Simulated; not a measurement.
# Preparing SiO2 (P3_121) as a host crystal, part 2 of 2

Aim: the runs on the perfect crystal SiO2 (P3_121) that a defect calculation needs first.

Plane-wave PAW DFT, PBEsol; relaxation of the host's cell and atoms; PAW set soft_1 (the session's first sound run).

So far. Step 3 (Dielectric tensors of the host): The principal values of the electronic dielectric tensor are 2.49, 2.49 and 2.52. The principal values of the static dielectric tensor are 4.63, 4.63 and 4.85.

### Step 4. Defect free supercell relaxed in its symmetry

This cell, the one that will hold the defects, is built from the relaxed host. Its coarser k-points can move the atoms a little, so it is relaxed from the symmetric sites, as the reference for the test of stability.

This step: plane-wave PAW DFT, PBEsol; relaxation of the defect-free supercell in its symmetry; PAW set soft_1.

System of this step: SiO2 (P3_121). The cell holds 216 atoms: 72 Si and 144 O. Cell: a = 14.710 Å, b = 14.710 Å, c = 14.845 Å, α = 70.3°, β = 70.3°, γ = 71.3°.

The input, pristine.symmetric/input.yaml:

```yaml
crystal:
  lattice:
    - [-4.9484137309, 8.5709039988, 10.8826433342]
    - [9.8968274618, 0.0, 10.8826433342]
    - [7.4226205963, 12.8563559982, 0.0]
  atoms:
    - { symbol: Si, position: [0.0, 0.0, 0.176571628] }
    - { symbol: Si, position: [0.25, 0.25, 0.0099049613] }
    - { symbol: Si, position: [0.0342379457, 0.2990953876, 0.1339364082] }
    - { symbol: Si, position: [0.2842379457, 0.0490953876, 0.3006030749] }
    - { symbol: Si, position: [0.2157620543, 0.4509046124, 0.1894919638] }
    - { symbol: Si, position: [0.4657620543, 0.2009046124, 0.0228252971] }
    - { symbol: O, position: [0.2326984, 0.1599959436, 0.3156966628] }
    - { symbol: O, position: [0.4826984, 0.4099959436, 0.1490299961] }
    - { symbol: O, position: [0.096450974, 0.4629100363, 0.2205643797] }
    - { symbol: O, position: [0.346450974, 0.2129100363, 0.053897713] }
    - { symbol: O, position: [0.0098921414, 0.2161355356, 0.2377112806] }
    - { symbol: O, position: [0.2598921414, 0.4661355356, 0.071044614] }
    - { symbol: O, position: [0.0173016, 0.0900040564, 0.0774928918] }
    - { symbol: O, position: [0.2673016, 0.3400040564, 0.2441595585] }
    - { symbol: O, position: [0.2401078586, 0.0338644644, 0.2217297319] }
    - { symbol: O, position: [0.4901078586, 0.2838644644, 0.0550630653] }
    - { symbol: O, position: [0.153549026, 0.2870899637, 0.0934717198] }
    - { symbol: O, position: [0.403549026, 0.0370899637, 0.2601383865] }
    - { symbol: Si, position: [0.0, 0.0, 0.5099049613] }
    - { symbol: Si, position: [0.25, 0.25, 0.3432382946] }
    - { symbol: Si, position: [0.0342379457, 0.2990953876, 0.4672697416] }
    - { symbol: Si, position: [0.2842379457, 0.0490953876, 0.6339364082] }
    - { symbol: Si, position: [0.2157620543, 0.4509046124, 0.5228252971] }
    - { symbol: Si, position: [0.4657620543, 0.2009046124, 0.3561586305] }
    - { symbol: O, position: [0.2326984, 0.1599959436, 0.6490299961] }
    - { symbol: O, position: [0.4826984, 0.4099959436, 0.4823633294] }
    - { symbol: O, position: [0.096450974, 0.4629100363, 0.553897713] }
    - { symbol: O, position: [0.346450974, 0.2129100363, 0.3872310463] }
    - { symbol: O, position: [0.0098921414, 0.2161355356, 0.571044614] }
    - { symbol: O, position: [0.2598921414, 0.4661355356, 0.4043779473] }
[... 180 atom lines left out ...]
    - { symbol: O, position: [0.5173016, 0.5900040564, 0.7441595585] }
    - { symbol: O, position: [0.7673016, 0.8400040564, 0.9108262252] }
    - { symbol: O, position: [0.7401078587, 0.5338644644, 0.8883963986] }
    - { symbol: O, position: [0.9901078586, 0.7838644644, 0.7217297319] }
    - { symbol: O, position: [0.653549026, 0.7870899637, 0.7601383865] }
    - { symbol: O, position: [0.903549026, 0.5370899637, 0.9268050532] }
basis:
  ecutwfc: 420
  xc_grid: 2
hamiltonian:
  xc: pbesol
  pseudopotentials: { kind: paw, paw: { folder: soft_1 }, xc_functional: pbe }
kpoints:
  mp_grid: { grid: [1, 1, 1] }
scf:
  occupations: { method: fermi_dirac, width: 0.01 }
  max_iter: 100
  lower_state_search: "off"
output:
  forces: true
relax:
  f_tol: 0.015
  max_steps: 60
  escape_saddle: false
checkpoint:
  write: "../pristine.symmetric.run"
  compress: false
  write_wavefunctions: false
  write_every: 100000
```

Command:

```
$ dft run input.yaml --threads 32 --pin off --max-ram 84787MiB --backend cuda --events-out ev --progress --plain --runs-dir out --max-vram 78GiB
```

Numbers of over 12 decimals in the logs are rounded to 6 here.

The log of the run:

```text
[...]
device memory: the entry about to start is reckoned to put 7.3 GiB on a device that reports 169.0 GiB free (of which the cap on the GPU budget leaves the run 78.0 GiB)
GPU FFT provider: cuFFT
GPU libraries: cuBLAS 13.8.1, cuFFT 12.4.0, cuSOLVER 12.3.2
GPU matrix products: emulated (plane waves: as basis.precision tells), large ones in fixed point in workspaces of 1.00 GiB
Crystal: 216 atoms, lattice volume = 2769.353 Å³
Basis set: ecut = 420 eV, 54157 PW (Γ), exchange–correlation on 200×200×200 points (8 copies of the dense FFT grid, shifted against one another)
Bands: 792, of which v1, the nominal top of the filled ones, is band 576 counted from 1 (575 counted from 0)
Symmetry: 24 space group operations
[...]
k-points: 1
[...]
GPU buffer pool allocated for 1000000 grid points (all kernels)
GPU transforms: local potential and band sums: pruned to the plane-wave sphere, on 100×100×100
[...]
SCF iter   1: F=—  HF=-125860.730475 eV  |Δ(HF+E_count)|=         —  Δρ=1.22e-1  dr2=3.72e2  Hψ=3228
[...]
SCF iter   8: F=-125757.038595 eV  HF=-125757.038595 eV  |Δ(HF+E_count)|=   1.00e-5  Δρ=7.85e-6  dr2=1.13e-6  Hψ=2375
SCF 1 converged in 8 iterations: F = -125757.038595 eV  dr2 = 1.13e-6
[...]
relax step   1: F+E_penalty+E_count = -125757.03859545 eV  Δ(F+E_penalty+E_count) = +0.000e0 eV  max|allowed force component| = 1.100e-3 eV/Å  Δτ_max = 0.0000 Å  (8 SCF iters, dr2 threshold 5.63e-6 eV, accepted)
[...]
SCF iter   3: F=-125757.038596 eV  HF=-125757.038596 eV  |Δ(HF+E_count)|=   1.82e-7  Δρ=1.44e-6  dr2=5.40e-8  Hψ=2274
SCF 2 converged in 3 iterations: F = -125757.038596 eV  dr2 = 5.40e-8
relax step   2: F+E_penalty+E_count = -125757.03859612 eV  Δ(F+E_penalty+E_count) = -6.711e-7 eV  max|allowed force component| = 1.133e-3 eV/Å  Δτ_max = 0.0000 Å  (3 SCF iters, accepted)
SCF converged after 3 iterations
Free energy (F): -125757.038596 eV
[...]
Internal energy: -125757.038596 eV  (E = F + TS)
E sigma→0 (E₀):  -125757.038596 eV
Fermi energy:    5.098101 eV
[...]
--- Forces (eV/Å), atoms counted from 1 ---
  atom   1  Si    -0.00041341    -0.00044043     0.00001756
  atom   2  Si    -0.00041341    -0.00044043     0.00001756
  atom   3  Si    -0.00011360     0.00021956     0.00005717
  atom   4  Si    -0.00011360     0.00021956     0.00005717
  atom   5  Si     0.00049091     0.00000455     0.00000851
  atom   6  Si     0.00049091     0.00000455     0.00000851
  [... 210 more lines of this table ...]
  max |Σ_I F_I| component: 3.44e-5 eV/Å
--- Relaxed structure (2 steps of the walk, 2 accepted, 0 SCFs on fresh bases) ---
  F+E_penalty+E_count = -125757.03859612 eV   max|allowed force component| = 1.133e-3 eV/Å
  atoms:
    - { symbol: Si, position: [-1.3877787807814457e-17, 1.3877787807814457e-17, 0.176572] }
    - { symbol: Si, position: [0.25, 0.25, 0.009905] }
    - { symbol: Si, position: [0.034238, 0.299095, 0.133936] }
    - { symbol: Si, position: [0.2842379457, 0.049095, 0.300603] }
    - { symbol: Si, position: [0.215762, 0.4509046124, 0.189492] }
    - { symbol: Si, position: [0.465762, 0.200905, 0.022825] }
  [... 210 more lines of this table ...]
```

Wall time 3 s (1 × NVIDIA GB200 with 32 threads of Arm Neoverse V2, shared host); peak memory 1.2 GiB.

Hardly anything moved in the relaxation; the energy changed by under 0.2 meV an atom.

### Step 5. Defect free supercell relaxed from displaced atoms

This step: plane-wave PAW DFT, PBEsol; relaxation of the defect-free supercell from random displacements, a test of the host's stability; PAW set soft_1.

pristine.rattled/input.yaml, as its differences from pristine.symmetric/input.yaml of step 4:

```diff
@@ -59,6 +59,6 @@
   f_tol: 0.015
-  max_steps: 60
-  escape_saddle: false
+  max_steps: 120
+  random_displacement: { amplitude: 0.06, seed: 4700 }
 checkpoint:
-  write: "../pristine.symmetric.run"
+  write: "../pristine.rattled.run"
   compress: false
```

The log of the run:

```text
[...]
Crystal: 216 atoms, lattice volume = 2769.353 Å³
Basis set: ecut = 420 eV, 54157 PW (Γ), exchange–correlation on 200×200×200 points (8 copies of the dense FFT grid, shifted against one another)
Bands: 792, of which v1, the nominal top of the filled ones, is band 576 counted from 1 (575 counted from 0)
Symmetry: 1 space group operations
k-points: 1
[...]
SCF iter   1: F=—  HF=-125851.533914 eV  |Δ(HF+E_count)|=         —  Δρ=1.23e-1  dr2=3.82e2  Hψ=3524
[...]
SCF iter   2: F=—  HF=-125747.231363 eV  |Δ(HF+E_count)|=    1.04e2  Δρ=4.29e-2  dr2=2.17e1  Hψ=1921
[...]
SCF iter   8: F=-125744.464552 eV  HF=-125744.464553 eV  |Δ(HF+E_count)|=   6.53e-5  Δρ=1.37e-5  dr2=4.63e-6  Hψ=2815
SCF 1 converged in 8 iterations: F = -125744.464552 eV  dr2 = 4.63e-6
[...]
relax step   1: F+E_penalty+E_count = -125744.46455196 eV  Δ(F+E_penalty+E_count) = +0.000e0 eV  max|allowed force component| = 4.878e0 eV/Å  Δτ_max = 0.0000 Å  (8 SCF iters, dr2 threshold 5.63e-6 eV, accepted)
[...]
relax step   2: F+E_penalty+E_count = -125751.79109220 eV  Δ(F+E_penalty+E_count) = -7.327e0 eV  max|allowed force component| = 3.015e0 eV/Å  Δτ_max = 0.0476 Å  (6 SCF iters, dr2 threshold 1.00e-4 eV, accepted)
relax step   3: F+E_penalty+E_count = -125757.02114646 eV  Δ(F+E_penalty+E_count) = -5.230e0 eV  max|allowed force component| = 1.253e-1 eV/Å  Δτ_max = 0.0737 Å  (7 SCF iters, dr2 threshold 1.00e-4 eV, accepted)
relax step   4: F+E_penalty+E_count = -125757.03836632 eV  Δ(F+E_penalty+E_count) = -1.722e-2 eV  max|allowed force component| = 4.428e-3 eV/Å  Δτ_max = 0.0222 Å  (7 SCF iters, dr2 threshold 9.81e-7 eV, accepted)
[...]
SCF iter   1: F=—  HF=-125757.039404 eV  |Δ(HF+E_count)|=         —  Δρ=3.64e-6  dr2=2.16e-7  Hψ=2692
[...]
SCF iter   2: F=—  HF=-125757.038366 eV  |Δ(HF+E_count)|=   1.04e-3  Δρ=1.76e-6  dr2=6.44e-8  Hψ=3018
SCF iter   3: F=-125757.038366 eV  HF=-125757.038366 eV  |Δ(HF+E_count)|=   4.22e-8  Δρ=9.62e-7  dr2=2.43e-8  Hψ=2303
SCF 5 converged in 3 iterations: F = -125757.038366 eV  dr2 = 2.43e-8
relax step   5: F+E_penalty+E_count = -125757.03836639 eV  Δ(F+E_penalty+E_count) = -6.183e-8 eV  max|allowed force component| = 4.414e-3 eV/Å  Δτ_max = 0.0000 Å  (3 SCF iters, accepted)
SCF converged after 3 iterations
Free energy (F): -125757.038366 eV
[...]
Internal energy: -125757.038366 eV  (E = F + TS)
E sigma→0 (E₀):  -125757.038366 eV
Fermi energy:    5.098197 eV
[...]
--- Forces (eV/Å), atoms counted from 1 ---
  atom   1  Si     0.00063790     0.00305168    -0.00121681
  atom   2  Si    -0.00077475     0.00002692    -0.00160713
  atom   3  Si    -0.00052918    -0.00048705     0.00287144
  atom   4  Si    -0.00225462    -0.00003594     0.00150582
  atom   5  Si     0.00050508    -0.00278719    -0.00022240
  atom   6  Si     0.00069032     0.00199261    -0.00106605
  [... 210 more lines of this table ...]
  max |Σ_I F_I| component: 2.35e-5 eV/Å
--- Relaxed structure (5 steps of the walk, 5 accepted, 0 SCFs on fresh bases) ---
  F+E_penalty+E_count = -125757.03836639 eV   max|allowed force component| = 4.414e-3 eV/Å
  atoms:
    - { symbol: Si, position: [0.000118, 0.000100, 0.176172] }
    - { symbol: Si, position: [0.250105, 0.250287, 0.009396] }
    - { symbol: Si, position: [0.034428, 0.299232, 0.133628] }
    - { symbol: Si, position: [0.284311, 0.049329, 0.300350] }
    - { symbol: Si, position: [0.216052, 0.451095, 0.188915] }
    - { symbol: Si, position: [0.465961, 0.201193, 0.022321] }
  [... 210 more lines of this table ...]
```

Elapsed: 6.6 s, on 1 × NVIDIA GB200 with 32 threads; peak memory 1.2 GiB; 22 s of CPU time.

Step by step:

| step | energy less that of the first step (eV) | largest force component (eV/Å) |
| --- | --- | --- |
| 1 | 0.0000 | 4.8777 |
| 2 | -7.3265 | 3.0149 |
| 3 | -12.5566 | 0.1253 |
| 4 | -12.5738 | 0.0044 |
| 5 | -12.5738 | 0.0044 |

The relaxation ends 58 meV an atom lower than the displaced start, with a largest force component of 0.0044 eV/Å.

### Step 6. Host on a dense mesh

This step: plane-wave PAW DFT, PBEsol; single point of the defect-free host, a test of the k-point sampling; PAW set soft_1.

System of this step: SiO2 (P3_121). Symmetry: P3_121, No. 152, trigonal system. The conventional cell has a = 4.948 Å, b = 4.948 Å, c = 5.441 Å, α = 90.00°, β = 90.00°, γ = 120.00°. Nearest to Si lie 4 O at 1.62 Å. O has 2 Si at 1.62 Å nearest. Farther neighbours and most contacts between anions are not listed.

The input, dense/input.yaml:

```yaml
crystal:
  lattice:
    - [4.9484137309, 0.0, 0.0]
    - [-2.4742068654, 4.2854519994, 0.0]
    - [0.0, 0.0, 5.4413216671]
  atoms:
    - { symbol: Si, position: [0.5297148839, 0.5297148839, 0.0] }
    - { symbol: Si, position: [0.0, 0.4702851161, 0.6666666667] }
    - { symbol: Si, position: [0.4702851161, 0.0, 0.3333333333] }
    - { symbol: O, position: [0.2670818754, 0.4124867885, 0.7853886872] }
    - { symbol: O, position: [0.5875132115, 0.8545950869, 0.1187220206] }
    - { symbol: O, position: [0.1454049131, 0.7329181246, 0.4520553539] }
    - { symbol: O, position: [0.4124867885, 0.2670818754, 0.2146113128] }
    - { symbol: O, position: [0.7329181246, 0.1454049131, 0.5479446461] }
    - { symbol: O, position: [0.8545950869, 0.5875132115, 0.8812779794] }
basis:
  ecutwfc: 420
  xc_grid: 2
hamiltonian:
  xc: pbesol
  pseudopotentials: { kind: paw, paw: { folder: soft_1 }, xc_functional: pbe }
kpoints:
  mp_grid: { grid: [7, 7, 5] }
scf:
  occupations: { method: fermi_dirac, width: 0.01 }
  max_iter: 100
  lower_state_search: "off"
checkpoint:
  write: "../dense.run"
  compress: false
  write_wavefunctions: false
  write_every: 100000
```

The log of the run:

```text
[...]
GPU FFT provider: cuFFT
GPU libraries: cuBLAS 13.8.1, cuFFT 12.4.0, cuSOLVER 12.3.2
[...]
Crystal: 9 atoms, lattice volume = 115.390 Å³
Basis set: ecut = 420 eV, 2221 PW (Γ), exchange–correlation on 72×72×80 points (8 copies of the dense FFT grid, shifted against one another)
Bands: 33, of which v1, the nominal top of the filled ones, is band 24 counted from 1 (23 counted from 0)
Symmetry: 6 space group operations
[...]
k-points: 32 of 245 (time reversal used)
[...]
GPU buffer pool allocated for 51840 grid points (all kernels)
[...]
SCF iter   1: F=—  HF=-5244.196894 eV  |Δ(HF+E_count)|=         —  Δρ=1.22e-1  dr2=1.55e1  Hψ=5546
[...]
SCF iter   8: F=-5239.876985 eV  HF=-5239.876985 eV  |Δ(HF+E_count)|=   4.43e-7  Δρ=3.65e-6  dr2=1.40e-8  Hψ=2713
SCF 1 converged in 8 iterations: F = -5239.876985 eV  dr2 = 1.40e-8
[...]
SCF converged after 8 iterations
Free energy (F): -5239.876985 eV
[...]
Internal energy: -5239.876985 eV  (E = F + TS)
E sigma→0 (E₀):  -5239.876985 eV
Fermi energy:    5.114796 eV
[...]
```

It took 1 s on 1 × NVIDIA GB200 with 32 threads; peak memory 1 GiB; 2.3 s of CPU time.

### Step 7. Defect free supercell at the zone centre

The supercell is run at the zone centre, to see how far that sampling misses the dense mesh.

System of this step: SiO2 (P3_121). The cell holds 216 atoms: 72 Si and 144 O. Its edges and angles: a = 14.710 Å, b = 14.710 Å, c = 14.845 Å, α = 70.3°, β = 70.3°, γ = 71.3°.

pristine.sampling_gamma/input.yaml, as its differences from pristine.rattled/input.yaml of step 5:

```diff
@@ -55,10 +55,4 @@
   lower_state_search: "off"
-output:
-  forces: true
-relax:
-  f_tol: 0.015
-  max_steps: 120
-  random_displacement: { amplitude: 0.06, seed: 4700 }
 checkpoint:
-  write: "../pristine.rattled.run"
+  write: "../pristine.sampling_gamma.run"
   compress: false
```

The log of the run:

```text
[...]
GPU FFT provider: cuFFT
GPU libraries: cuBLAS 13.8.1, cuFFT 12.4.0, cuSOLVER 12.3.2
[...]
Crystal: 216 atoms, lattice volume = 2769.353 Å³
Basis set: ecut = 420 eV, 54157 PW (Γ), exchange–correlation on 200×200×200 points (8 copies of the dense FFT grid, shifted against one another)
Bands: 792, of which v1, the nominal top of the filled ones, is band 576 counted from 1 (575 counted from 0)
Symmetry: 24 space group operations
[...]
k-points: 1
[...]
GPU buffer pool allocated for 1000000 grid points (all kernels)
[...]
SCF iter   1: F=—  HF=-125860.730456 eV  |Δ(HF+E_count)|=         —  Δρ=1.22e-1  dr2=3.72e2  Hψ=3228
[...]
SCF iter   9: F=-125757.038596 eV  HF=-125757.038596 eV  |Δ(HF+E_count)|=   4.34e-7  Δρ=2.02e-6  dr2=9.95e-8  Hψ=2365
SCF 1 converged in 9 iterations: F = -125757.038596 eV  dr2 = 9.95e-8
[...]
SCF converged after 9 iterations
Free energy (F): -125757.038596 eV
[...]
Internal energy: -125757.038596 eV  (E = F + TS)
E sigma→0 (E₀):  -125757.038596 eV
Fermi energy:    5.098087 eV
[...]
```

Elapsed: 1.7 s, on 1 × NVIDIA GB200 with 32 threads; peak memory 1.3 GiB.

### Step 8. Outcome

```yaml
primitive_cell_vectors_lengths: 4.948, 4.948, 5.441 Å
electronic_dielectric_constant: principal values (2.49, 2.49, 2.52)
static_dielectric_constant: principal values (4.63, 4.63, 4.85)
gap_on_the_k_mesh_of_the_response_run_pbesol: 5.72 eV
supercell_relaxed_in_its_symmetry_less_the_displaced_and_relaxed_one: 0.000 eV
energy_an_atom_at_the_zone_centre_alone_less_that_on_the_dense_mesh: 0.000 eV
```

In words: Step 5: The energy fell by 12.574 eV from the randomly displaced start; against the sites as typed, O196 ends farthest off, by 0.01 Å, once the mean shift is taken out. The displaced cell ends within 0.01 eV of the symmetric one relaxed in its symmetry, so no lower structure shows in this supercell. The k-mesh can miss the band edges, so this gap is an upper bound at this level. All at zero temperature.

[Logs are printed without paths, hosts, clocks, repeated set-up lines and the standing remarks that a program may print on its own settings, such as how far it seeks lower states.]

[Hosts, paths, dates, database ids (printed as entryN), source tags and the programs' standing remarks are cut or masked in the printed files.]

[Runs of the host that timed out are not shown.]

[For some hosts the program warned that the k-mesh of the response run may be too coarse for force constants and the static dielectric constant; such warnings are not always shown.]
